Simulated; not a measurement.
In doubt: masses and optical values from hybrid runs of this build are listed as unsure (in some of the runs), which bears on the screening that GW takes from such a start.

Two G0W0 runs on Sr2GaSbO6 (I4/m).

```cif
data_structure
_symmetry_space_group_name_H-M 'P 1'
_symmetry_Int_Tables_number 1
_cell_length_a 5.6636
_cell_length_b 5.6636
_cell_length_c 5.6636
_cell_angle_alpha 120.805
_cell_angle_beta 120.805
_cell_angle_gamma 88.612
_cell_volume 126.86
loop_
_atom_site_label
_atom_site_type_symbol
_atom_site_fract_x
_atom_site_fract_y
_atom_site_fract_z
_atom_site_occupancy
Sr1 Sr 0.75000 0.25000 0.50000 1
Sr2 Sr 0.25000 0.75000 0.50000 1
Ga3 Ga 0.00000 0.00000 0.00000 1
Sb4 Sb 0.50000 0.50000 0.00000 1
O5 O 0.79195 0.70861 0.50056 1
O6 O 0.29139 0.79195 0.08334 1
O7 O 0.70861 0.20805 0.91666 1
O8 O 0.20805 0.29139 0.49944 1
O9 O 0.74791 0.74791 0.00000 1
O10 O 0.25209 0.25209 0.00000 1
```

The cell and positions are those that the Materials Project relaxed with its own functionals (PBE, PBE+U or r2SCAN), kept fixed. Spin-orbit coupling is left out unless a run names it.

The first (start HSE06, 4×4×4 mesh, 270 empty bands, screening to 96 eV, PAW set soft_1 files; 1 × NVIDIA H100 80GB HBM3 (shared by 6 runs) with 2 threads of AMD EPYC 7R13 (Zen 3), shared host) gave, on its mesh: starting gap 2.83 eV, G0W0 gap 3.60 eV, RPA ε∞ (mean) 3.48, 71 s.

The second changes start from HSE06 to LDA and files from PAW set soft_1 to hard PAW. What does it give?

It gave: starting gap 1.20 eV, G0W0 gap 2.70 eV, RPA ε∞ (mean) 4.72, 56 s. The G0W0 gap moves by −0.90 eV, −1.63 eV from the start and +0.72 eV from the correction.

Limits: not at the basis limit; no spin-orbit coupling.

[Paths, hosts, dates, memory and timing lines, banners, echoed tables and standing remarks are left out of the program output.]

[Logs are printed without paths, hosts, clocks, repeated set-up lines and the standing remarks that a program may print on its own settings, such as how far it seeks lower states.]

[Runs of the session that timed out or met a known fault of the program may be left out.]

[Cells called generated may have been cut or substituted from an entry of the Crystallography Open Database or the Materials Project.]

[Hosts, paths, dates, database ids (printed as entryN), source tags and the programs' standing remarks are cut or masked in the printed files.]
